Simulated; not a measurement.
PH4Cl (P-43m):

```cif
data_structure
_symmetry_space_group_name_H-M 'P 1'
_symmetry_Int_Tables_number 1
_cell_length_a 4.3009
_cell_length_b 4.3009
_cell_length_c 4.3009
_cell_angle_alpha 90.000
_cell_angle_beta 90.000
_cell_angle_gamma 90.000
_cell_volume 79.56
loop_
_atom_site_label
_atom_site_type_symbol
_atom_site_fract_x
_atom_site_fract_y
_atom_site_fract_z
_atom_site_occupancy
Cl1 Cl 0.50000 0.50000 0.50000 1
P1 P 0.00000 0.00000 0.00000 1
H1 H 0.80809 0.19191 0.80809 1
H2 H 0.80809 0.80809 0.19191 1
H3 H 0.19191 0.80809 0.80809 1
H4 H 0.19191 0.19191 0.19191 1
```

Task: How large are the leading components of χ(2) far below the gap, by density functional theory with PBE, without spin-orbit coupling?

Result: By program:

| component | unnamed code, PBE, with local fields (pm/V) |
| --- | --- |
| xyz | 12.3 |

Sizes are given without sign. The space group P-43m has no centre of inversion. A semilocal gap that is too small makes χ(2) too large.

Note: cells built here by substitution need not match a known phase.

What the underlying runs cost (PBE, PH4Cl, 6 atoms, k-mesh 5×5×5, cutoff 420 eV), all on 2 threads of AMD EPYC 9R45 (Zen 5), shared host:

| run | wall time |
| --- | --- |
| cell relaxation | 2.2 s |
| SCF and bands | 1.1 s |
| dielectric response | 13 s |

[Logs are printed without paths, hosts, clocks, repeated set-up lines and the standing remarks that a program may print on its own settings, such as how far it seeks lower states.]
